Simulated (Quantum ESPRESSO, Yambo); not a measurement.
# Cu2O (Cuprite): Bethe-Salpeter spectra with Yambo, part 2 of 2

Aim: the absorption spectrum of Cu2O (Cuprite) with electron-hole interaction, and what each part of the kernel does.

Quantum ESPRESSO 7.5 and Yambo 5.3.0; LDA and many-body steps on it, plane waves. Known limits of the many-body steps: not at the basis limit; d shell near the gap, gap tends to lie low; coarse k mesh; bindings not settled in the k mesh.

So far. Step 10 (Finite momentum (q 3)): The lowest state lies at 1.615 eV.

The database entry behind the starting cell differs from later determinations by our own check (0.1 to 0.3 % short, probably kX units), so it need not match the best structure at ambient conditions.

In doubt: a PseudoDojo file used here is known to give poor structures and forces, which bears on pressures, cells, forces and phonons.

## (13) Empty states on the mesh, 6×6×6 mesh, 72 bands

This step: Quantum ESPRESSO 7.5; DFT, LDA, plane waves, norm-conserving pseudopotentials.

Contents of pw.in:

```
&control
  calculation = 'nscf'
  prefix = 'x'
  outdir = 'o'
  pseudo_dir = 'pseudo'
/
&system
  ibrav = 0
  nat = 6
  ntyp = 2
  ecutwfc = 76.0
  nbnd = 72
  force_symmorphic = .true.
/
&electrons
  conv_thr = 1e-9
  electron_maxstep = 80
  diago_full_acc = .true.
  diago_thr_init = 5e-6
/
ATOMIC_SPECIES
  Cu 63.546 Cu.upf
  O 15.999 O.upf
CELL_PARAMETERS angstrom
  4.2600000000 0.0000000000 0.0000000000
  0.0000000000 4.2600000000 0.0000000000
  0.0000000000 0.0000000000 4.2600000000
ATOMIC_POSITIONS crystal
  Cu 0.2500000000 0.2500000000 0.2500000000
  Cu 0.2500000000 0.7500000000 0.7500000000
  Cu 0.7500000000 0.7500000000 0.2500000000
  Cu 0.7500000000 0.2500000000 0.7500000000
  O 0.0000000000 0.0000000000 0.0000000000
  O 0.5000000000 0.5000000000 0.5000000000
K_POINTS automatic
  6 6 6 0 0 0
```

Launch:

```
OMP_NUM_THREADS=1 mpirun -n 4 pw.x -nk 4 -in pw.in > pw.out
```

Wall time 12 s (4 MPI ranks of Arm Neoverse V1, shared host); peak memory 0.37 GiB; 48 s of CPU time.

Numbers from this step:

```
gap                                                           : 0.5079 eV
k of the valence top                                          : 0, 0, 0
k of the conduction bottom                                    : 0, 0, 0
least direct gap                                              : 0.5079 eV
k points computed                                             : 20
lowest point of the top converged band, above the valence top : 22.97 eV
```

On this mesh the gap is 0.508 eV.

## (14) Conversion and set-up

This step: Yambo 5.3.0; conversion and set-up on LDA, plane waves, norm-conserving pseudopotentials.

Launch:

```
(cd o/x.save; p2y > p2y.log; mv SAVE ../..); yambo > setup.log
```

## (15) k mesh (6×6×6)

This step: Bethe-Salpeter equation on LDA with a scissors shift, plane waves, norm-conserving pseudopotentials.

Contents of bse12.in:

```
optics
bss
bse
em1s
dipoles
rim_cut
RandQpts= 1000000
RandGvec= 1 RL
Chimod= "HARTREE"
BSKmod= "SEX"
BSEmod= "resonant"
BSSmod= "h"
BSENGexx= 30 Ry
BSENGBlk= 4 Ry
% BSEQptR
 1 | 1 |
%
% BSEBands
 34 | 48 |
%
% BEnRange
 0 | 4 | eV
%
% BDmRange
 0.1 | 0.1 | eV
%
BEnSteps= 81
% BLongDir
 1 | 0 | 0 |
%
% BndsRnXs
 1 | 72 |
%
NGsBlkXs= 4 Ry
% LongDrXs
 1 | 1 | 1 |
%
% KfnQP_E
 0.842 | 1.0 | 1.0 |
%
BSHayTrs= -0.02
```

Launch:

```
OMP_NUM_THREADS=1 mpirun -n 4 yambo -F bse12.in -J bse12 -C bse12 > bse12.log
```

Numbers from this step:

```yaml
transitions_in_the_window: 9504
direct_gap_of_the_transition_levels: 1.350 eV
```

Field along x; broadening 0.1 eV; transition window only. Limits: finite bands, cutoff and mesh; d shell near the gap, gap tends to lie low; exciton not shown settled in the k mesh. ε₂ against photon energy; read off at these points:

| photon energy (eV) | BSE | no electron-hole interaction |
| --- | --- | --- |
| 0.00 | 0.0994 | 0.0732 |
| 0.15 | 0.111 | 0.0806 |
| 0.30 | 0.125 | 0.0894 |
| 0.40 | 0.136 | 0.0961 |
| 0.55 | 0.157 | 0.108 |
| 0.70 | 0.182 | 0.123 |
| 0.85 | 0.217 | 0.142 |
| 0.95 | 0.247 | 0.157 |
| 1.10 | 0.308 | 0.188 |
| 1.25 | 0.404 | 0.231 |
| 1.40 | 0.575 | 0.299 |
| 1.50 | 0.784 | 0.369 |
| 1.65 | 1.53 | 0.564 |
| 1.80 | 4.81 | 1.09 |
| 1.90 | 8.12 | 2.20 |
| 1.95 | 6.25 | 3.41 |
| 2.05 | 3.25 | 5.64 |
| 2.20 | 3.26 | 2.22 |
| 2.35 | 9.03 | 2.17 |
| 2.40 | 10.2 | 2.79 |
| 2.50 | 5.60 | 6.02 |
| 2.60 | 3.81 | 6.45 |
| 2.75 | 4.97 | 2.50 |
| 2.90 | 10.2 | 2.57 |
| 3.05 | 10.1 | 5.47 |
| 3.15 | 10.6 | 6.14 |
| 3.30 | 15.1 | 4.34 |
| 3.45 | 16.5 | 6.98 |
| 3.50 | 16.8 | 8.63 |
| 3.60 | 14.8 | 10.4 |
| 3.70 | 13.5 | 12.9 |
| 3.85 | 11.0 | 14.6 |
| 4.00 | 11.3 | 11.6 |

The window of bands is narrower than in the first exciton run, so this row is not like for like with it.

The program warns that the window of bands cuts a degenerate level, which breaks the symmetry of states and spectrum.

## (16) The runs together

```csv
run,mesh,transitions,broadening (eV),direct gap (eV),lowest state (eV),binding (eV),mesh cell's term (eV),tallest peak (eV),height
excitons,4×4×4,5760,0.1,1.350,1.181,0.169,0.212,1.85,22.1
levels from G0W0,4×4×4,3840,0.1,1.350,1.184,0.166,0.212,1.35,20.9
triplet (no exchange term),4×4×4,3840,0.1,1.350,1.141,0.209,0.212,-,-
beyond Tamm-Dancoff,4×4×4,2304,0.1,1.350,1.179,0.171,0.212,1.85,21.5
finite momentum (q 2),4×4×4,3072,0.1,-,1.345,-,-,-,-
finite momentum (q 3),4×4×4,3072,0.1,-,1.615,-,-,3.75,1.89
RPA with local fields (no direct term),4×4×4,5760,0.1,1.350,-,-,-,2.05,17.3
k mesh (6×6×6),6×6×6,9504,0.1,1.350,-,-,-,3.50,16.8
```

## (17) Outcome

```
excitons                               : lowest state 1.181 eV (not settled in the k mesh)
levels from G0W0                       : lowest state 1.184 eV (not settled in the k mesh)
triplet (no exchange term)             : lowest state 1.141 eV (not settled in the k mesh)
beyond Tamm-Dancoff                    : lowest state 1.179 eV (not settled in the k mesh)
finite momentum (q 2)                  : lowest state 1.345 eV (not settled in the k mesh)
finite momentum (q 3)                  : lowest state 1.615 eV (not settled in the k mesh)
RPA with local fields (no direct term) : tallest peak 2.0 eV
k mesh (6×6×6)                         : tallest peak 3.5 eV
```

**Reading.** On the 4×4×4 mesh the lowest exciton lies at 1.181 eV, 0.169 eV below the direct gap; one cell of the mesh carries a screened Coulomb term of 0.21 eV, so this binding is not shown settled. That state is dark or weak; the first strong one lies at 1.850 eV. Bindings below are those of the lowest state. Levels from G0W0, against «excitons (4×4×4)»: the lowest state stays within 0.01 eV (keys changed: BSEBands, BEnSteps, BEnRange, KfnQP_E and the band window). Triplet (no exchange term), against «excitons (4×4×4)»: the lowest state moves by −0.040 eV (keys changed: BSEBands, BSENGexx, BEnSteps, BEnRange and the band window). Triplets are dark. Beyond Tamm-Dancoff, against «excitons (4×4×4)»: the lowest state stays within 0.01 eV (keys changed: BSEBands, BSEmod, BEnSteps, BEnRange and the band window). Finite momentum (q 2), against «excitons (4×4×4)»: the lowest state moves by +0.164 eV (keys changed: BSEBands, BSEQptR, BEnSteps, BEnRange and the band window). Finite momentum (q 3), against «excitons (4×4×4)»: the lowest state moves by +0.434 eV (keys changed: BSEBands, BSEQptR, BEnSteps, BEnRange and the band window). RPA with local fields (no direct term), against «excitons (4×4×4)»: the tallest peak goes from 1.85 eV to 2.05 eV (keys changed: BSKmod, BSSmod and BSHayTrs). k mesh (6×6×6), against «excitons (4×4×4)»: the tallest peak goes from 1.85 eV to 3.50 eV (keys changed: BndsRnXs, NGsBlkXs, BSEBands, BSENGBlk, BSSmod, BEnSteps, BEnRange, BSHayTrs, the mesh and the band window). A rigid shift treats all transitions alike. In the G0W0 table the openings from the upper filled bands to the empty bands at the same k run from +0.33 to +1.29 eV (median +0.76), where the shift is +0.84 eV, so peaks stand off by such differences. Lines within a few meV of each other can be one level split by numerical noise, or distinct levels. Screening is static and electronic alone, and only transitions inside the band window count. A d shell, filled or nearly so, lies near the gap. One-shot GW converges very slowly in bands there, not always from below, and on a semilocal start the gap tends to come out low; starts rich in exact exchange can overshoot instead.

[Paths, hosts, dates, memory and timing lines, banners, echoed tables and standing remarks are left out of the program output.]

[Logs are printed without paths, hosts, clocks, repeated set-up lines and the standing remarks that a program may print on its own settings, such as how far it seeks lower states.]

[Runs of the session that timed out or met a known fault of the program may be left out.]

[Hosts, paths, dates, database ids (printed as entryN), source tags and the programs' standing remarks are cut or masked in the printed files.]
